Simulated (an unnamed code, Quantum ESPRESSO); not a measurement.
**Mode couplings of BaSi2 (P-3m1) in a second program**

Wanted: phonons, linewidths and couplings of BaSi2 (P-3m1) from a second program. The first relaxation steps of the session are not shown, so no cell shown is the starting entry, unless a step says so.

Main program and level: the unnamed code and Quantum ESPRESSO 7.5; DFT PBEsol, scalar-relativistic, plane waves, PAW, in the first sound run; inputs show where later runs differ.

## (1) The cell after earlier relaxation steps

The structure is trigonal, space group P-3m1 (No. 164). Conventional cell: a = 4.032 Å, b = 4.032 Å, c = 5.213 Å, α = 90.00°, β = 90.00°, γ = 120.00°. Ba has 12 Si at 3.26 to 3.74 Å nearest. Nearest to Si lie 3 Si at 2.41 Å and 6 Ba at 3.26 to 3.74 Å. Farther neighbours are not listed.

## (2) Tight relaxation

Residual forces and stress shift phonon frequencies, so the cell is relaxed again, with tight thresholds and the mesh and smearing of this input. Earlier relaxation steps are not shown.

input.yaml reads:

```yaml
crystal:
  lattice:
    - [4.0322253877, 0.0, 0.0]
    - [-2.0161126939, 3.4920096195, 0.0]
    - [0.0, 0.0, 5.2134449667]
  atoms:
    - { symbol: Ba, position: [0.0, 0.0, 0.0] }
    - { symbol: Si, position: [0.3333333333, 0.6666666667, 0.4390264266] }
    - { symbol: Si, position: [0.6666666667, 0.3333333333, 0.5609735734] }
kpoints:
  mp_grid: { grid: [9, 9, 6] }
hamiltonian:
  xc: pbesol
scf:
  occupations: { method: methfessel_paxton, width: 0.2 }
output:
  forces: true
  stress: true
  eigenvalues: true
relax:
  adjacent_minimum: "off"
  f_tol: 0.001
  max_steps: 60
  cell: { stress_tol: 0.01 }
```

On the command line:

```sh
$ dft run input.yaml --threads 8 --pin off --max-ram 16384MiB --backend cpu --events-out ev --progress --plain --runs-dir out
```

Numbers of over 12 decimals in the logs are rounded to 6 here.

The log of the run:

```text
[the first part of the log is left out]
  E_paw        = -6138.126962  (= ΣΔE_a)
  E_vpaw       = -41.651142  (= ΣTr[D̂ρ^β])
  E_aug_tail   = 0.000011  (compensation charges beyond the density's cutoff)
  E_ewald      = -862.004408
  E_core_change = 0.214554  (= ΣΔE_core)
  E_smearing   = -0.002491  (= −TS)
  E_closure    = 0.000000  (closes the sum)
  Σ components = -7106.894615   (vs F -7106.894615, Δ=0.00e0)
--- Forces (eV/Å), atoms counted from 1 ---
  atom   1  Ba     0.00000000     0.00000000     0.00000000
  atom   2  Si    -0.00000000    -0.00000000    -0.00029698
  atom   3  Si     0.00000000     0.00000000     0.00029698
  max |Σ_I F_I| component: 1.85e-17 eV/Å
--- Stress (GPa, compression-positive) ---
       -0.002455       0.000000       0.000000
        0.000000      -0.002455      -0.000000
        0.000000      -0.000000       0.001001
  P = ⅓ Tr σ = -0.0013 GPa (-0.013 kbar)
--- Band table (eV; the first three rows and the last of 62) ---
  k-point 0: bands = ["-18.5478", "-4.0984", "-3.3701", "-3.3701", "-2.0197", "6.2955", "7.1655", "7.1655", "7.9708", "9.3050", "11.0015", "11.0015", "12.5896"]
  k-point 1: bands = ["-18.5466", "-4.2842", "-3.3676", "-3.3676", "-1.6971", "5.6822", "7.2148", "7.2148", "8.5387", "9.3782", "10.5992", "10.5992", "12.1897"]
  k-point 2: bands = ["-18.5442", "-4.5665", "-3.3627", "-3.3627", "-1.1016", "4.7975", "7.3236", "7.3236", "9.2800", "9.7490", "10.0727", "10.0727", "11.5887"]
  k-point 61: bands = ["-18.4233", "-4.0924", "-4.0924", "-3.9336", "0.8228", "0.8228", "4.9839", "7.7309", "7.7309", "11.0436", "12.4009", "12.4009", "13.2318"]
--- Relaxed structure (2 steps of the walk, 2 accepted, 1 SCFs on fresh bases) ---
  F+E_penalty+E_count = -7106.89461505 eV   max|allowed force component| = 2.970e-4 eV/Å   (the final SCF, on the basis selected at the relaxed cell)
  cell:  # Å, volume = 73.4163 Å³
    - [4.032104, 2.8866630170406156e-11, 0]
    - [-2.016052, 3.491904, 0]
    - [0, 0, 5.214328]
  atoms:
    - { symbol: Ba, position: [0, 0, 0.0] }
    - { symbol: Si, position: [0.333333, 0.666667, 0.439031] }
    - { symbol: Si, position: [0.666667, 0.333333, 0.560969] }
```

It took 2.1 s on 8 threads of Arm Neoverse V1, shared host; peak memory 0.45 GiB; 14 s of CPU time.

Little changed from the start: no atom moved by 0.005 Å and no cell edge by 0.1 %.

Numbers from this step:

* pressure: -0.001303 GPa
* volume per atom: 24.47 Å³
* metallic on mesh: yes
* gap on the k-mesh: 0 eV

The largest force is now 3.0e-4 eV/Å and the largest stress component 0.0025 GPa.

## (3) Ground state with pw.x

ph.x needs a tightly converged ground state on the same k mesh; the cell is that of the step before.

This step: DFT PBEsol, scalar-relativistic, plane waves, GBRV ultrasoft pseudopotentials (Quantum ESPRESSO 7.5).

pw.in reads:

```
&CONTROL
  calculation = 'scf'
  prefix      = 'x'
  outdir      = './tmp'
  pseudo_dir  = './pseudo'
  tprnfor     = .true.
  tstress     = .true.
/
&SYSTEM
  ibrav       = 4
  celldm(1)   = 7.61957217
  celldm(3)   = 1.29320288
  nat         = 3
  ntyp        = 2
  ecutwfc     = 45.0
  ecutrho     = 360.0
  occupations = 'smearing'
  smearing    = 'fd'
  degauss     = 0.00734986
  nbnd        = 20
/
&ELECTRONS
  conv_thr    = 1.0d-11
  mixing_beta = 0.5
/
ATOMIC_SPECIES
 Ba    137.3270  Ba.upf
 Si     28.0850  Si.upf
ATOMIC_POSITIONS crystal
 Ba     0.000000000   0.000000000   0.000000000
 Si     0.333333333   0.666666667   0.439030799
 Si     0.666666667   0.333333333   0.560969201
K_POINTS automatic
 9 9 6 0 0 0
```

On the command line:

```sh
$ OMP_NUM_THREADS=1 mpirun -n 8 pw.x -nk 8 -in pw.in > pw.x.log
```

The log of the run:

```text
Program PWSCF v.7.5

     This program is part of the open-source Quantum ESPRESSO suite
     for quantum simulation of materials; please cite
         "P. Giannozzi et al., J. Phys.:Condens. Matter 21 395502 (2009);
         "P. Giannozzi et al., J. Phys.:Condens. Matter 29 465901 (2017);
         "P. Giannozzi et al., J. Chem. Phys. 152 154105 (2020);
     in publications or presentations arising from this work. More details at

     G-vector sticks info
     --------------------
     sticks:   dense  smooth     PW     G-vecs:    dense   smooth      PW
     Sum        1429     721    211                56999    20191    3329

     Using Slab Decomposition

     bravais-lattice index     =            4
     lattice parameter (alat)  =       7.6196  a.u.
     unit-cell volume          =     495.4377 (a.u.)^3
     number of atoms/cell      =            3
     number of atomic types    =            2
     number of electrons       =        18.00
     number of Kohn-Sham states=           20
     kinetic-energy cutoff     =      45.0000  Ry
     charge density cutoff     =     360.0000  Ry
     scf convergence threshold =      1.0E-11
     mixing beta               =       0.5000
     number of iterations used =            8  plain     mixing
     Exchange-correlation= SLA  PW   PSX  PSC
                           (   1   4  10   8   0   0   0)

     celldm(1)=   7.619572  celldm(2)=   0.000000  celldm(3)=   1.293203
     celldm(4)=   0.000000  celldm(5)=   0.000000  celldm(6)=   0.000000

     crystal axes: (cart. coord. in units of alat)
               a(1) = (   1.000000   0.000000   0.000000 )
               a(2) = (  -0.500000   0.866025   0.000000 )
               a(3) = (   0.000000   0.000000   1.293203 )

     reciprocal axes: (cart. coord. in units 2 pi/alat)
               b(1) = (  1.000000  0.577350 -0.000000 )
               b(2) = (  0.000000  1.154701  0.000000 )
               b(3) = (  0.000000 -0.000000  0.773274 )

     PseudoPot. # 1 for Ba read from file:
     ./pseudo/Ba.upf
     Pseudo is Ultrasoft + core correction, Zval = 10.0
     Using radial grid of  907 points,  7 beta functions with:
                l(1) =   0
                l(2) =   0
                l(3) =   1
                l(4) =   1
                l(5) =   2
                l(6) =   2
                l(7) =   3
     Q(r) pseudized with  6 coefficients,  rinner =    1.700   1.700   1.700
                                                       1.700   1.700   1.700
                                                       1.700

     PseudoPot. # 2 for Si read from file:
     ./pseudo/Si.upf
     Pseudo is Ultrasoft + core correction, Zval =  4.0
     Using radial grid of  899 points,  6 beta functions with:
                l(1) =   0
                l(2) =   0
                l(3) =   1
                l(4) =   1
                l(5) =   2
                l(6) =   2
     Q(r) pseudized with  8 coefficients,  rinner =    0.900   0.900   0.900
                                                       0.900   0.900

     atomic species   valence    mass     pseudopotential
     Ba               10.00   137.32700     Ba( 1.00)
     Si                4.00    28.08500     Si( 1.00)

     12 Sym. Ops., with inversion, found

   Cartesian axes

     site n.     atom                  positions (alat units)
         1        Ba     tau(   1) = (   0.0000000   0.0000000   0.0000000  )
         2        Si     tau(   2) = (  -0.0000000   0.5773503   0.5677559  )
         3        Si     tau(   3) = (   0.5000000   0.2886751   0.7254470  )

     number of k points=    62  Fermi-Dirac smearing, width (Ry)=  0.0073
                       cart. coord. in units 2pi/alat
        k(    1) = (   0.0000000   0.0000000   0.0000000), wk =   0.0041152
        k(    2) = (   0.0000000   0.0000000   0.1288790), wk =   0.0082305
        k(    3) = (   0.0000000   0.0000000   0.2577580), wk =   0.0082305
        k(    4) = (   0.0000000   0.0000000  -0.3866369), wk =   0.0041152
        k(    5) = (   0.0000000   0.1283001   0.0000000), wk =   0.0246914
        k(    6) = (   0.0000000   0.1283001   0.1288790), wk =   0.0246914
        k(    7) = (   0.0000000   0.1283001   0.2577580), wk =   0.0246914
        k(    8) = (   0.0000000   0.1283001  -0.3866369), wk =   0.0246914
        k(    9) = (   0.0000000   0.2566001   0.0000000), wk =   0.0246914
        k(   10) = (   0.0000000   0.2566001   0.1288790), wk =   0.0246914
        k(   11) = (   0.0000000   0.2566001   0.2577580), wk =   0.0246914
        k(   12) = (   0.0000000   0.2566001  -0.3866369), wk =   0.0246914
        k(   13) = (   0.0000000   0.3849002   0.0000000), wk =   0.0246914
        k(   14) = (   0.0000000   0.3849002   0.1288790), wk =   0.0246914
        k(   15) = (   0.0000000   0.3849002   0.2577580), wk =   0.0246914
        k(   16) = (   0.0000000   0.3849002  -0.3866369), wk =   0.0246914
[...]
k(   55) = (   0.0000000   0.5132002  -0.1288790), wk =   0.0246914
        k(   56) = (   0.0000000   0.5132002  -0.2577580), wk =   0.0246914
        k(   57) = (  -0.1111111   0.3207501  -0.1288790), wk =   0.0493827
        k(   58) = (  -0.1111111   0.3207501  -0.2577580), wk =   0.0493827
        k(   59) = (  -0.1111111   0.4490502  -0.1288790), wk =   0.0493827
        k(   60) = (  -0.1111111   0.4490502  -0.2577580), wk =   0.0493827
        k(   61) = (  -0.2222222   0.5132002  -0.1288790), wk =   0.0493827
        k(   62) = (  -0.2222222   0.5132002  -0.2577580), wk =   0.0493827

     Dense  grid:    56999 G-vectors     FFT dimensions: (  48,  48,  60)

     Smooth grid:    20191 G-vectors     FFT dimensions: (  36,  36,  45)

     Initial potential from superposition of free atoms

     starting charge      17.9849, renormalised to      18.0000

     negative rho (up, down):  9.637E-02 0.000E+00
     Starting wfcs are   21 randomized atomic wfcs

     Self-consistent Calculation

     iteration #  1     ecut=    45.00 Ry     beta= 0.50
     Davidson diagonalization with overlap
     ethr =  1.00E-02,  avg # of iterations =  6.4

     Threshold (ethr) on eigenvalues was too large:
     Diagonalizing with lowered threshold

     Davidson diagonalization with overlap
     ethr =  2.04E-04,  avg # of iterations =  5.5

     negative rho (up, down):  9.106E-02 0.000E+00

     total energy              =     -89.38504150 Ry
     estimated scf accuracy    <       0.03721581 Ry

     iteration #  2     ecut=    45.00 Ry     beta= 0.50
     Davidson diagonalization with overlap
[...]
13.9192  14.8284  15.4156  15.4156

          k = 0.0000 0.0000 0.2578 (  2511 PWs)   bands (ev):

   -18.5193  -4.5329  -3.3360  -3.3360  -1.0592   4.8301   7.3762   7.3762
     9.3303   9.7948  10.1207  10.1207  11.6307  11.6307  11.9538  14.6551
    15.2988  15.2988  15.7682  16.4798

          k = 0.0000 0.0000-0.3866 (  2506 PWs)   bands (ev):

   -18.5181  -4.6479  -3.3335  -3.3335  -0.7602   4.4324   7.4400   7.4400
     9.4903   9.9108   9.9108  10.4993  11.2128  11.3891  11.3891  14.1613
    16.6006  16.6131  16.8099  16.8099

          k = 0.0000 0.1283 0.0000 (  2536 PWs)   bands (ev):

   -18.5105  -4.0380  -3.5249  -3.3721  -1.7697   5.7634   6.7575   7.0641
     8.2555   9.9990  10.9296  11.2794  12.2812  12.3551  12.9330  13.0140
    13.5073  14.8275  15.2860  15.9177

          k = 0.0000 0.1283 0.1289 (  2506 PWs)   bands (ev):

   -18.5094  -4.2092  -3.5027  -3.3693  -1.4975   5.6190   6.3971   7.0424
     8.6144  10.1605  10.7388  11.2671  11.5734  12.3524  12.8808  13.3622
    14.1756  14.9543  15.6454  15.9996

          k = 0.0000 0.1283 0.2578 (  2507 PWs)   bands (ev):

   -18.5071  -4.4706  -3.4799  -3.3638  -0.9812   4.9726   6.3222   7.0601
     9.0797  10.3560  10.6791  10.8254  11.1328  11.7382  12.6917  14.6484
    14.7491  15.1326  16.1017  16.6207

          k = 0.0000 0.1283-0.3866 (  2512 PWs)   bands (ev):

   -18.5060  -4.5787  -3.4719  -3.3612  -0.7211   4.6192   6.3404   7.1035
     9.4178  10.2970  10.4341  10.6986  11.0550  11.6683  12.3101  14.7676
    15.5818  15.9829  16.2553  16.6865

          k = 0.0000 0.2566 0.0000 (  2530 PWs)   bands (ev):

[...]
14.3515  15.6120  16.1838  16.7817

          k = 0.0000 0.2566 0.1289 (  2528 PWs)   bands (ev):

[...]
14.5050  15.4170  16.5806  16.7625

          k = 0.0000 0.2566 0.2578 (  2515 PWs)   bands (ev):

[...]
14.8481  15.2567  16.2372  16.5367

          k = 0.0000 0.2566-0.3866 (  2516 PWs)   bands (ev):

[...]
15.1355  15.7720  15.9571  16.4504

          k = 0.0000 0.3849 0.0000 (  2538 PWs)   bands (ev):

[...]
15.5160  16.3367  16.9477  17.1532

          k = 0.0000 0.3849 0.1289 (  2534 PWs)   bands (ev):

[...]
14.9201  16.4022  16.7788  17.2005

          k = 0.0000 0.3849 0.2578 (  2524 PWs)   bands (ev):

[...]
14.8732  15.3688  16.1124  17.3105

          k = 0.0000 0.3849-0.3866 (  2528 PWs)   bands (ev):

[...]
15.4039  15.6081  16.4211  16.4273

          k = 0.0000 0.5132 0.0000 (  2534 PWs)   bands (ev):

[...]
k = 0.0000 0.5132 0.1289 (  2527 PWs)   bands (ev):

[...]
k = 0.0000 0.5132 0.2578 (  2537 PWs)   bands (ev):

[...]
k = 0.0000 0.5132-0.3866 (  2522 PWs)   bands (ev):

[...]
k = 0.1111 0.1925 0.0000 (  2534 PWs)   bands (ev):

[...]
k = 0.1111 0.1925-0.3866 (  2512 PWs)   bands (ev):

[...]
k = 0.1111 0.3208-0.3866 (  2526 PWs)   bands (ev):

[...]
k = 0.1111 0.4491-0.3866 (  2532 PWs)   bands (ev):

[...]
k = 0.1111 0.5774-0.3866 (  2514 PWs)   bands (ev):

[...]
k = 0.2222 0.3849 0.1289 (  2530 PWs)   bands (ev):

[...]
k = 0.2222 0.3849 0.2578 (  2537 PWs)   bands (ev):

[...]
k = 0.2222 0.3849-0.3866 (  2538 PWs)   bands (ev):

[...]
k = 0.2222 0.5132 0.0000 (  2535 PWs)   bands (ev):

[...]
k = 0.2222 0.5132 0.1289 (  2530 PWs)   bands (ev):

[...]
k = 0.2222 0.5132 0.2578 (  2525 PWs)   bands (ev):

[...]
k = 0.2222 0.5132-0.3866 (  2522 PWs)   bands (ev):

[...]
k = 0.3333 0.5774 0.0000 (  2538 PWs)   bands (ev):

[...]
k = 0.3333 0.5774 0.1289 (  2529 PWs)   bands (ev):

[...]
k = 0.3333 0.5774 0.2578 (  2523 PWs)   bands (ev):

[...]
k = 0.3333 0.5774-0.3866 (  2508 PWs)   bands (ev):

[...]
k = 0.0000 0.1283-0.1289 (  2506 PWs)   bands (ev):

[...]
k = 0.0000 0.1283-0.2578 (  2507 PWs)   bands (ev):

[...]
k = 0.0000 0.2566-0.1289 (  2528 PWs)   bands (ev):

[...]
k = 0.0000 0.2566-0.2578 (  2515 PWs)   bands (ev):

[...]
k = 0.0000 0.3849-0.1289 (  2534 PWs)   bands (ev):

[...]
k = 0.0000 0.3849-0.2578 (  2524 PWs)   bands (ev):

[...]
k = 0.0000 0.5132-0.1289 (  2527 PWs)   bands (ev):

[...]
16.4789  16.7370  16.7637  17.0473

          k = 0.0000 0.5132-0.2578 (  2537 PWs)   bands (ev):

[...]
15.9406  16.5725  16.7357  16.7469

          k =-0.1111 0.3208-0.1289 (  2524 PWs)   bands (ev):

[...]
15.2689  16.2002  17.0171  17.0564

          k =-0.1111 0.3208-0.2578 (  2528 PWs)   bands (ev):

[...]
15.8190  16.1097  16.5836  16.8169

          k =-0.1111 0.4491-0.1289 (  2534 PWs)   bands (ev):

   -18.4233  -4.3276  -3.8718  -3.6334  -0.0525   2.2832   5.6201   6.4215
     8.5832   9.2666  10.9477  12.0952  12.4563  13.3328  15.2991  15.5103
    16.2414  16.6984  16.8466  17.0922

          k =-0.1111 0.4491-0.2578 (  2532 PWs)   bands (ev):

   -18.4217  -4.2758  -3.9806  -3.6200  -0.1157   2.3495   5.6054   6.6950
     8.2274   9.7298  11.3295  12.0330  12.6798  13.6160  14.5464  15.5308
    15.8864  16.1156  16.5586  17.0226

          k =-0.2222 0.5132-0.1289 (  2530 PWs)   bands (ev):

   -18.4072  -4.2919  -3.8702  -3.8180   0.5267   1.7689   4.7036   6.6780
     7.8351  10.4330  11.7261  11.7998  13.2976  13.3742  14.8369  15.6226
    16.1169  16.8099  16.9460  17.0609

          k =-0.2222 0.5132-0.2578 (  2525 PWs)   bands (ev):

   -18.4057  -4.2434  -3.9004  -3.8452   0.3347   1.6903   4.9922   7.1448
     7.8877  11.0962  11.4491  12.1804  12.6013  13.3574  14.5450  14.8985
    15.2020  16.5307  16.7325  17.0342

     the Fermi energy is     9.1195 ev

!    total energy              =     -89.38660023 Ry
     estimated scf accuracy    <          5.5E-12 Ry
     smearing contrib. (-TS)   =      -0.00266999 Ry
     internal energy E=F+TS    =     -89.38393024 Ry

     The total energy is F=E-TS. E is the sum of the following terms:
     one-electron contribution =       3.87938778 Ry
     hartree contribution      =       6.31064012 Ry
     xc contribution           =     -36.21780265 Ry
     ewald contribution        =     -63.35615548 Ry

     convergence has been achieved in   9 iterations

     negative rho (up, down):  8.606E-02 0.000E+00

     Forces acting on atoms (cartesian axes, Ry/au):

     atom    1 type  1   force =    -0.00000000    0.00000000    0.00000000
     atom    2 type  2   force =    -0.00000000   -0.00000000    0.00202297
     atom    3 type  2   force =     0.00000000   -0.00000000   -0.00202297

     Total force =     0.002861     Total SCF correction =     0.000000

     Computing stress (Cartesian axis) and pressure

     negative rho (up, down):  8.606E-02 0.000E+00
          total   stress  (Ry/bohr**3)                   (kbar)     P=        2.38
   0.00001627  -0.00000000   0.00000000            2.39       -0.00        0.00
  -0.00000000   0.00001627   0.00000000           -0.00        2.39        0.00
  -0.00000000  -0.00000000   0.00001597           -0.00       -0.00        2.35

     Writing all to output data dir ./tmp/x.save/ :
     XML data file, charge density, pseudopotentials, collected wavefunctions

   JOB DONE.
```

Hardware: 8 MPI ranks.

Numbers from this step:

| Quantity | Value |
| --- | --- |
| pressure | 0.2377 GPa |

With these potentials, mesh and smearing the cell is at 0.24 GPa.

[end of part 1 of 2]

[Logs are printed without paths, hosts, clocks, repeated set-up lines and the standing remarks that a program may print on its own settings, such as how far it seeks lower states.]

[Hosts, paths, dates, database ids (printed as entryN), source tags and the programs' standing remarks are cut or masked in the printed files.]
